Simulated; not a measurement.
# SiO2 (P3_121):In_Si, thermodynamic levels from a 72-atom cell

Aim: at which Fermi levels does In_Si in SiO2 (P3_121) change its charge? The model is a cell of 72 host atoms with 1 Si taken out and 1 In put in.

Program: an electronic-structure code. Level of theory: place-levels on r2SCAN runs: charge-transition levels and formation energies with image-charge correction and potential alignment at the atomic sites; PAW set soft_1. Results are calculated unless marked as measured.

**1. The starting structure**

The cell holds 72 atoms: 23 Si, 48 O and 1 In. Its edges and angles: a = 9.842 Å, b = 9.842 Å, c = 10.833 Å, α = 90.0°, β = 90.0°, γ = 120.0°. It derives from SiO2 (space group P3_121). Nearest the centre at fractional (0.266, 0.266, 0.500): In10 at 0.00 Å, O9 at 1.61 Å, O14 at 1.61 Å, O16 at 1.62 Å, O4 at 1.62 Å, Si30 at 3.06 Å, Si38 at 3.06 Å, Si12 at 3.06 Å.

Structure file:

```xyz
72
Lattice="9.8422 0.0000 0.0000 -4.9211 8.5236 0.0000 0.0000 0.0000 10.8331" Properties=species:S:1:pos:R:3 pbc="T T T"
Si    1.3066    2.2631    0.0000
Si   -1.1539    1.9987    3.6110
Si    2.3079    0.0000    1.8055
O     0.3072    1.7610    4.2497
O     0.7818    3.6474    0.6387
O    -1.0891    3.1152    2.4442
O     1.3715    1.1466    1.1668
O     3.2424    0.6144    2.9723
O     2.7678    2.5008    4.7778
In    1.3066    2.2631    5.4165
Si   -1.1539    1.9987    9.0276
Si    2.3079    0.0000    7.2220
O     0.3072    1.7610    9.6663
O     0.7818    3.6474    6.0552
O    -1.0891    3.1152    7.8608
O     1.3715    1.1466    6.5833
O     3.2424    0.6144    8.3889
O     2.7678    2.5008   10.1944
Si   -1.1539    6.5249    0.0000
Si   -3.6145    6.2605    3.6110
Si   -0.1527    4.2618    1.8055
O    -2.1533    6.0228    4.2497
O    -1.6787    7.9092    0.6387
O    -3.5496    7.3770    2.4442
O    -1.0891    5.4084    1.1668
O     0.7818    4.8762    2.9723
O     0.3072    6.7626    4.7778
Si   -1.1539    6.5249    5.4165
Si   -3.6145    6.2605    9.0276
Si   -0.1527    4.2618    7.2220
O    -2.1533    6.0228    9.6663
O    -1.6787    7.9092    6.0552
O    -3.5496    7.3770    7.8608
O    -1.0891    5.4084    6.5833
O     0.7818    4.8762    8.3889
O     0.3072    6.7626   10.1944
Si    6.2277    2.2631    0.0000
Si    3.7672    1.9987    3.6110
Si    7.2290    0.0000    1.8055
O     5.2283    1.7610    4.2497
O     5.7029    3.6474    0.6387
O     3.8320    3.1152    2.4442
O     6.2926    1.1466    1.1668
O     8.1635    0.6144    2.9723
O     7.6889    2.5008    4.7778
Si    6.2277    2.2631    5.4165
Si    3.7672    1.9987    9.0276
Si    7.2290    0.0000    7.2220
O     5.2283    1.7610    9.6663
O     5.7029    3.6474    6.0552
O     3.8320    3.1152    7.8608
O     6.2926    1.1466    6.5833
O     8.1635    0.6144    8.3889
O     7.6889    2.5008   10.1944
Si    3.7672    6.5249    0.0000
Si    1.3066    6.2605    3.6110
Si    4.7684    4.2618    1.8055
O     2.7678    6.0228    4.2497
O     3.2424    7.9092    0.6387
O     1.3715    7.3770    2.4442
O     3.8320    5.4084    1.1668
O     5.7029    4.8762    2.9723
O     5.2283    6.7626    4.7778
Si    3.7672    6.5249    5.4165
Si    1.3066    6.2605    9.0276
Si    4.7684    4.2618    7.2220
O     2.7678    6.0228    9.6663
O     3.2424    7.9092    6.0552
O     1.3715    7.3770    7.8608
O     3.8320    5.4084    6.5833
O     5.7029    4.8762    8.3889
O     5.2283    6.7626   10.1944
```

The host's dielectric constants go in as inputs: (2.49, 2.49, 2.52) for the electrons alone, (4.64, 4.64, 4.86) with the ions, computed on the host (DFPT, PBEsol, on the r2SCAN cell), and a cell off the functional's own equilibrium shifts the ionic part.

The cell's shortest repeat is 9.8 Å.

**2. Charge states**

A transition level is the Fermi level at which two charge states cost the same, so each charge needs its own total energy, at its own relaxed structure.

Random displacements of about 0.05 Å break the site symmetry at the start, so that the relaxation can reach a distorted minimum if there is one. Forces are taken at one point at (¼, ¼, ¼). The cell holds 1 electron more than the neutral one, with a uniform background that keeps it neutral on the whole.

The sampling was tested on the host first: at the k-points planned (1x1x1 shifted 0.25 0.25 0.25) its energy lies 0.000 eV an atom from the dense-mesh value, under the bound of 0.02 eV set for this test; that bounds the host's error, not the defect's.

One of the inputs; charge, spin and start change from state to state.

The input, qm1.relax/input.yaml:

```yaml
crystal:
  lattice:
    - [4.92110207, 0.0, 0.0]
    - [-2.46055103, 4.2617994, 0.0]
    - [0.0, 0.0, 5.41653476]
  atoms:
    - { symbol: Si, position: [0.53102872, 0.53102872, 0.0] }
    - { symbol: Si, position: [0.0, 0.46897128, 0.66666667] }
    - { symbol: Si, position: [0.46897128, 0.0, 0.33333333] }
    - { symbol: O, position: [0.26903805, 0.413213, 0.78458424] }
    - { symbol: O, position: [0.586787, 0.85582505, 0.11791757] }
    - { symbol: O, position: [0.14417495, 0.73096195, 0.4512509] }
    - { symbol: O, position: [0.413213, 0.26903805, 0.21541576] }
    - { symbol: O, position: [0.73096195, 0.14417495, 0.5487491] }
    - { symbol: O, position: [0.85582505, 0.586787, 0.88208243] }
  supercell: [2, 2, 2]
  defects: [{ substitution: { at: 9, symbol: In } }]
total_charge: -1
basis:
  ecutwfc: 500
  xc_grid: 2
hamiltonian:
  xc: r2scan
  pseudopotentials: { kind: paw, paw: { folder: soft_1 } }
kpoints:
  mp_grid: { grid: [1, 1, 1], shift: [0.25, 0.25, 0.25] }
scf:
  occupations: { method: fixed }
  max_iter: 100
output:
  forces: true
  charged_corrections: { epsilon: [2.49, 2.49, 2.52], static_epsilon: [4.64, 4.64, 4.86] }
relax:
  f_tol: 0.02
  max_steps: 80
  random_displacement: { amplitude: 0.05, seed: 47 }
checkpoint:
  write: "../qm1.relax.run"
  compress: false
  write_wavefunctions: true
  write_every: 100000
```

Launch:

```bash
$ dft run input.yaml --threads 4 --pin off --max-ram 15073MiB --backend cpu --events-out ev --progress --plain --runs-dir out
```

The relaxed structure is kept and the sampling changed to a 2×2×2 shifted mesh.

The run of this state that the levels use, under r2SCAN:

The input, qm1.point/input.yaml:

```yaml
crystal:
  checkpoint: "../qm1.relax.run"
  host: checkpoint
total_charge: -1
basis:
  ecutwfc: 500
  xc_grid: 2
hamiltonian:
  xc: r2scan
  pseudopotentials: { kind: paw, paw: { folder: soft_1 } }
kpoints:
  mp_grid: { grid: [2, 2, 2], shift: [0.5, 0.5, 0.5] }
scf:
  occupations: { method: fermi_dirac, width: 0.01 }
  max_iter: 100
output:
  forces: true
  eigenvalues: true
  charged_corrections:
    epsilon: [2.49, 2.49, 2.52]
    static_epsilon: [4.64, 4.64, 4.86]
    defect_position: [0.265514, 0.265514, 0.5]
  eigenstates: { localisation: true }
  populations: true
  band_densities: [{ bands: [v1, v1] }, { bands: [c1, c1] }]
  write_density: true
  write_potential: true
  volumetric_format: npy
checkpoint:
  read: "../qm1.relax.run"
  write: "../qm1.point.run"
  compress: false
  write_wavefunctions: false
  write_every: 100000
```

Relaxations under r2SCAN at one point at (¼, ¼, ¼); times on 4 threads of Intel Xeon Platinum 8375C at 2.90GHz (Ice Lake), shared host:

```tsv
charge	moment (μB)	occupations	outcome	steps	largest displacement against the far atoms (Å)	time
−1	0	fixed	converged	8	0.56	2.2 min
0	1	fixed	converged	10	0.55	11 min
+1	0	fixed	not converged	2	-	3.6 min
+1	0	fermi-dirac	converged	10	0.54	5.4 min
+1	2	fixed	converged	12	0.57	12 min
```

Single points under r2SCAN at a 2×2×2 shifted mesh; times on 4 threads of Intel Xeon Platinum 8375C at 2.90GHz (Ice Lake), shared host:

```tsv
charge	moment (μB)	occupations	outcome	time
−1	0	fermi-dirac	converged	86 s
0	1	fermi-dirac	converged	4.4 min
+1	0	fermi-dirac	converged	2.5 min
+1	2	fermi-dirac	converged	5.4 min
```

Distances (Å) from In10 to the nearest atoms after relaxation with r2SCAN:

```tsv
charge	moment (μB)	1.	2.	3.	4.	5.	6.
−1	0	O 1.99	O 1.99	O 2.01	O 2.01	Si 3.18	Si 3.18
0	1	O 1.99	O 1.99	O 2.01	O 2.01	Si 3.22	Si 3.22
+1	0	O 1.99	O 1.99	O 2.01	O 2.01	Si 3.22	Si 3.22
+1	2	O 2.00	O 2.00	O 2.01	O 2.01	Si 3.25	Si 3.26
```

**3. Placing the levels, r2SCAN**

A charged cell interacts with its images and the background, and its potential has another zero than the host's. place-levels removes the first by a point-charge model, screened by the static dielectric constant since the ions have relaxed around the charge, and the second by comparing potentials at atoms far from the defect.

The host is a run of the defect-free crystal in the same cutoffs, grids and k-points, so that basis and sampling errors cancel in part in the differences. The host is run in a cell of 9 atoms on a matching mesh. Its band edges are searched through the zone by a band path, so the gap is smaller than, or equal to, that on the mesh. Chemical potentials are energies per atom of Si (diamond) and In (body-centred tetragonal), run with the same functional and cutoff.

The input, levels.point.yaml:

```yaml
host:
  run: host.point.run
states: [qm1.point.run, q0_M1.point.run, qp1.point.run, qp1_M2.point.run]
geometry_from:
  qm1.point.run: qm1.relax.run
  q0_M1.point.run: q0_M1.relax.run
  qp1.point.run: qp1.relax_smeared.run
  qp1_M2.point.run: qp1_M2.relax.run
  host.point.run: host.relax.run
chemical_potentials:
  Si:
    energy: -639.06578
    dataset: <sha256 of the dataset>
  In:
    energy: -5611.882005
    dataset: <sha256 of the dataset>
epsilon: [2.49, 2.49, 2.52]
static_epsilon: [4.64, 4.64, 4.86]
vertical:
  - { from: qm1.point.run, to: qm1.point_neutral.run }
  - { from: qp1.point.run, to: qp1.point_neutral.run }
  - { from: qp1_M2.point.run, to: qp1_M2.point_neutral.run }
```

Launch:

```bash
$ dft place-levels levels.point.yaml -- --threads 4 --pin off --max-ram 15073MiB
```

Numbers of over 12 decimals in the logs are rounded to 6 here.

Output:

```text
[... repeated set-up lines and file paths are left out, and long positions are rounded to six places ...]
(+1/0) 0.000 eV above the valence edge (-0.090 eV without the band-filling correction), 6.602 eV under the conduction edge
(0/-1) 0.797 eV above the valence edge, 5.805 eV under the conduction edge
formation energy of charge +1: +7.864 eV with the Fermi level at the valence edge
formation energy of charge 0: +7.864 eV with the Fermi level at the valence edge
formation energy of charge -1: +8.661 eV with the Fermi level at the valence edge
vertical -1 to 0: no energy, since no alignment is typed
  the change from vertical[0].from (qm1.point.run) to vertical[0].to (qm1.point_neutral.run): by its potential at epsilon [2.49, 2.49, 2.52] it stands at 0.272 0.273 0.500, with an rms radius of about 3.3 Å (1.6 1.6 2.5 Å across the planes of the cell's [...]
vertical +1 to 0: no energy, since no alignment is typed
  the change from vertical[1].from (qp1.point.run) to vertical[1].to (qp1.point_neutral.run): by its potential at epsilon [2.49, 2.49, 2.52] it stands at 0.258 0.257 0.514, with an rms radius of about 5.9 Å (2.6 2.6 4.6 Å across the planes of the cell's [...]
vertical +1 to 0: no energy, since no alignment is typed
  the change from vertical[2].from (qp1_M2.point.run) to vertical[2].to (qp1_M2.point_neutral.run): by its potential at epsilon [2.49, 2.49, 2.52] it stands at 0.300 0.301 0.498, with an rms radius of about 3.6 Å (1.7 1.7 2.7 Å across the planes of the cell's [...]
  edges by r2scan, gap 6.602 eV; the host is sampled to repeats of 19.68 Å
  the defect's cells are sampled to repeats of 19.68 Å, like sampling
  charge +1: -47689.2756 eV with its correction of +0.486 eV, at epsilon [4.64, 4.64, 4.86], aligned at sites: +0.0378 eV, mean over 31 atomic sites at or beyond 4.92 Å from the defect at [0.2655, 0.2655, 0.5000], with +0.010098 for the charge's moments and [...]
  states[3] (qp1_M2.point.run): levels filled in part (TS 0.008 eV): its energy is of no whole electron's
  charge 0: +0.000 eV for its dipole among its images, +0.000 omitted
  states[1] (q0_M1.point.run): levels filled in part (TS 0.007 eV): its energy is of no whole electron's
  charge -1: -47684.5482 eV with its correction of +0.205 eV, at epsilon [4.64, 4.64, 4.86], aligned at sites: +0.2428 eV, mean over 31 atomic sites at or beyond 4.92 Å from the defect at [0.2655, 0.2655, 0.5000], with +0.000000 for the charge's moments and [...]
  charge +1: states[2] (qp1.point.run) stands 0.177 eV higher, with a moment of 0.00 μB against 2.00
  states[2] (qp1.point.run): levels filled in part (TS 0.027 eV): its energy is of no whole electron's
  of states[3] (qp1_M2.point.run): it parts from the run at its places by a charge that spreads by about 2.7 Å along one vector (1.9 Å or more is wide), by its potential at epsilon [2.49, 2.49, 2.52], taken for that of held ions (one typed too small widens [...]
  of states[1] (q0_M1.point.run): its displacements don't fall off away from the defect: farther atoms stand 0.087 Å off the host's places. [...]
  of states[0] (qm1.point.run): it parts from the run at its places by a charge that spreads by about 2.5 Å along one vector (1.9 Å or more is wide), by its potential at epsilon [2.49, 2.49, 2.52], taken for that of held ions (one typed too small widens it), [...]
  of states[2] (qp1.point.run): it parts from the run at its places by a charge that spreads by about 4.6 Å along one vector (1.9 Å or more is wide), by its potential at epsilon [2.49, 2.49, 2.52], taken for that of held ions (one typed too small widens it), [...]
  of vertical[0].from (qm1.point.run): its displacements don't fall off away from the defect: farther atoms stand 0.089 Å off the host's places. [...]
  vertical[0].to (qm1.point_neutral.run): levels filled in part (TS 0.007 eV): its energy is of no whole electron's
  of vertical[0].to (qm1.point_neutral.run): its displacements don't fall off away from the defect: farther atoms stand 0.089 Å off the host's places. [...]
  vertical[1].from (qp1.point.run): levels filled in part (TS 0.027 eV): its energy is of no whole electron's
  of vertical[1].from (qp1.point.run): its displacements don't fall off away from the defect: farther atoms stand 0.088 Å off the host's places. [...]
  vertical[1].to (qp1.point_neutral.run): levels filled in part (TS 0.008 eV): its energy is of no whole electron's
  of vertical[1].to (qp1.point_neutral.run): its displacements don't fall off away from the defect: farther atoms stand 0.088 Å off the host's places. [...]
  vertical[2].from (qp1_M2.point.run): levels filled in part (TS 0.008 eV): its energy is of no whole electron's
  of vertical[2].from (qp1_M2.point.run): its displacements don't fall off away from the defect: farther atoms stand 0.087 Å off the host's places. [...]
  vertical[2].to (qp1_M2.point_neutral.run): levels filled in part (TS 0.011 eV): its energy is of no whole electron's
  of vertical[2].to (qp1_M2.point_neutral.run): its displacements don't fall off away from the defect: farther atoms stand 0.087 Å off the host's places. [...]
```

Elapsed: 0.58 s, on 4 threads of Intel Xeon Platinum 8375C at 2.90GHz (Ice Lake), shared host.

Levels between the charges placed, in eV above the valence top:

```tsv
	gap (eV)	(+1/0)	(0/−1)
r2SCAN	6.60	0.00	0.80
```

Corrections by state:

```tsv
charge	moment (μB)	image terms and alignment (eV)	band filling (eV)	ε used	over the lowest of its charge, as the program ranks them, band filling apart (eV)
+1	2.0	0.486	-0.090	principal values (4.64, 4.64, 4.86)	0.000
0	1.0	0.000	-	-	0.000
−1	0.0	0.205	-	principal values (4.64, 4.64, 4.86)	0.000
+1	0.0	0.412	-	principal values (4.64, 4.64, 4.86)	0.177
```

The charged structures listed were also run neutral, and place-levels reads from each pair, by the potential or the spins, how wide the charge is by which they differ; that can be the carrier of either run.

```tsv
charge	rms radius (Å)	spread where it is widest against the cell (Å)	wide from (Å)	reading
+1	3.6	2.67	1.88	wide
−1	3.3	2.46	1.88	wide
```

The neutral runs of these pairs need not share the spin of the lowest neutral state, and very wide values only mean spread over the cell.

From the program's caveats on the states, each cut to its opening words:

- charge +1 (2 μB): it parts from the run at its places by a charge that spreads by about 2.7 Å along one vector (1.9 Å or more is wide), by its potential at epsilon [2.49, 2.49, [...]
- charge +1 (2 μB): a band-filling correction moves a carrier to the host's band edge, which changes its energy by -0.090 eV
- charge +1 (2 μB), 0 (1 μB): its displacements don't fall off away from the defect: farther atoms stand 0.087 Å off the host's places
- charge +1 (2 μB), 0 (1 μB): flagged: stability check not made
- charge −1: it parts from the run at its places by a charge that spreads by about 2.5 Å along one vector (1.9 Å or more is wide), by its potential at epsilon [2.49, 2.49, [...]
- charge −1: its alignment with the host at atomic sites is doubtful: the mean over the far sites moves by -0.0573 eV from their farther parts to their nearer, more than [...]
- charge −1: its displacements don't fall off away from the defect: farther atoms stand 0.089 Å off the host's places
- charge +1: it parts from the run at its places by a charge that spreads by about 4.6 Å along one vector (1.9 Å or more is wide), by its potential at epsilon [2.49, 2.49, [...]
- charge +1: its alignment with the host at atomic sites is doubtful: the mean over the far sites moves by +0.0678 eV from their farther parts to their nearer, more than [...]
- charge +1: its displacements don't fall off away from the defect: farther atoms stand 0.088 Å off the host's places

The host's formation energy from the elements is -3.018 eV per atom; it sets how far the chemical potentials can move.

Limit set by the element alone; other compounds of these elements are not counted. Chemical potentials from the elements' reference states: O 0.00 eV, Si -9.06 eV, In 0.00 eV. Formation energy by charge state (O-rich; gap 6.60 eV):

```tsv
charge	at valence top (eV)	at conduction bottom (eV)	correction included (eV)
+1	-1.19	5.41	0.40
0	-1.19	-1.19	0.00
−1	-0.39	-7.00	0.21
```

(Fermi level (eV), lowest formation energy (eV)): (0.00, -1.19), (0.60, -1.19), (1.20, -1.59), (1.80, -2.19), (2.40, -2.79), (3.00, -3.39), (3.60, -4.00), (4.20, -4.60), (4.80, -5.20), (5.40, -5.80), (6.00, -6.40), (6.60, -7.00)

Limit set by the element alone; other compounds of these elements are not counted. Chemical potentials from the elements' reference states: Si 0.00 eV, O -4.53 eV, In 0.00 eV. Formation energy by charge state (Si-rich; gap 6.60 eV):

```tsv
charge	at valence top (eV)	at conduction bottom (eV)	correction included (eV)
+1	7.86	14.47	0.40
0	7.86	7.86	0.00
−1	8.66	2.06	0.21
```

(Fermi level (eV), lowest formation energy (eV)): (0.00, 7.86), (0.60, 7.86), (1.20, 7.46), (1.80, 6.86), (2.40, 6.26), (3.00, 5.66), (3.60, 5.06), (4.20, 4.46), (4.80, 3.86), (5.40, 3.26), (6.00, 2.66), (6.60, 2.06)

**4. Results**

```yaml
gap_of_the_host: 6.60 eV (r2SCAN)
level_plus_1_over_0: 0.00 eV above the valence top (-0.09 eV above the valence top without the band-filling term)
level_0_minus_1: 0.80 eV above the valence top
lowest_of_the_charges_placed_just_above_the_valence_top_0p02_ev: 0
lowest_of_the_charges_placed_just_below_the_conduction_bottom_0p02_ev: −1
lowest_formation_energy_at_mid_gap_of_the_charges_run_o_rich: -3.70 eV
lowest_formation_energy_at_mid_gap_of_the_charges_run_si_rich: 5.36 eV
```

**Reading.** Of the charges placed (−1, 0 and +1), the lowest changes at 0.80 eV (0/−1) above the valence top, in a gap of 6.60 eV. Charges below −1 were not placed, so these runs say nothing of levels that involve them. States placed: +1 at 2 μB and 0 μB; 0 at 1 μB; −1 at 0 μB. Other spin states or structures, where not listed, weren't placed. The program finds carriers beyond a band edge of the host and adds a band-filling term at charge +1 (-0.09 eV); steps to such a charge show no bound level, and a defect level inside a band would be read the same way. In is taken at its element; compounds, which aren't counted here, bound the chemical potentials and would shift these formation energies. The lowest formation energy (O-rich) is negative across the gap, so the defect would form by itself: these chemical potentials lie beyond what competing compounds allow, or the host is unstable against it. The program doubts the alignment of potentials for at least one state, a sign that the cell is small. What this leaves open: r2SCAN makes the gap too small and tends to spread out bound carriers; where a gas molecule sets a chemical potential or the host's formation energy, its binding is uncorrected; spin–orbit coupling, which can matter with heavy atoms, is left out.

[Logs are printed without paths, hosts, clocks, repeated set-up lines and the standing remarks that a program may print on its own settings, such as how far it seeks lower states.]

[Hosts, paths, dates, database ids (printed as entryN), source tags and the programs' standing remarks are cut or masked in the printed files.]

[Where a table of states has a column of steps, it counts the stored structures, which are thinned; the runs took as many ionic steps or more.]

[A defect's name tells the site on which it was built; relaxed atoms can leave that site.]

[For some hosts the program warned that the k-mesh of the response run may be too coarse for force constants and the static dielectric constant; such warnings are not shown here.]
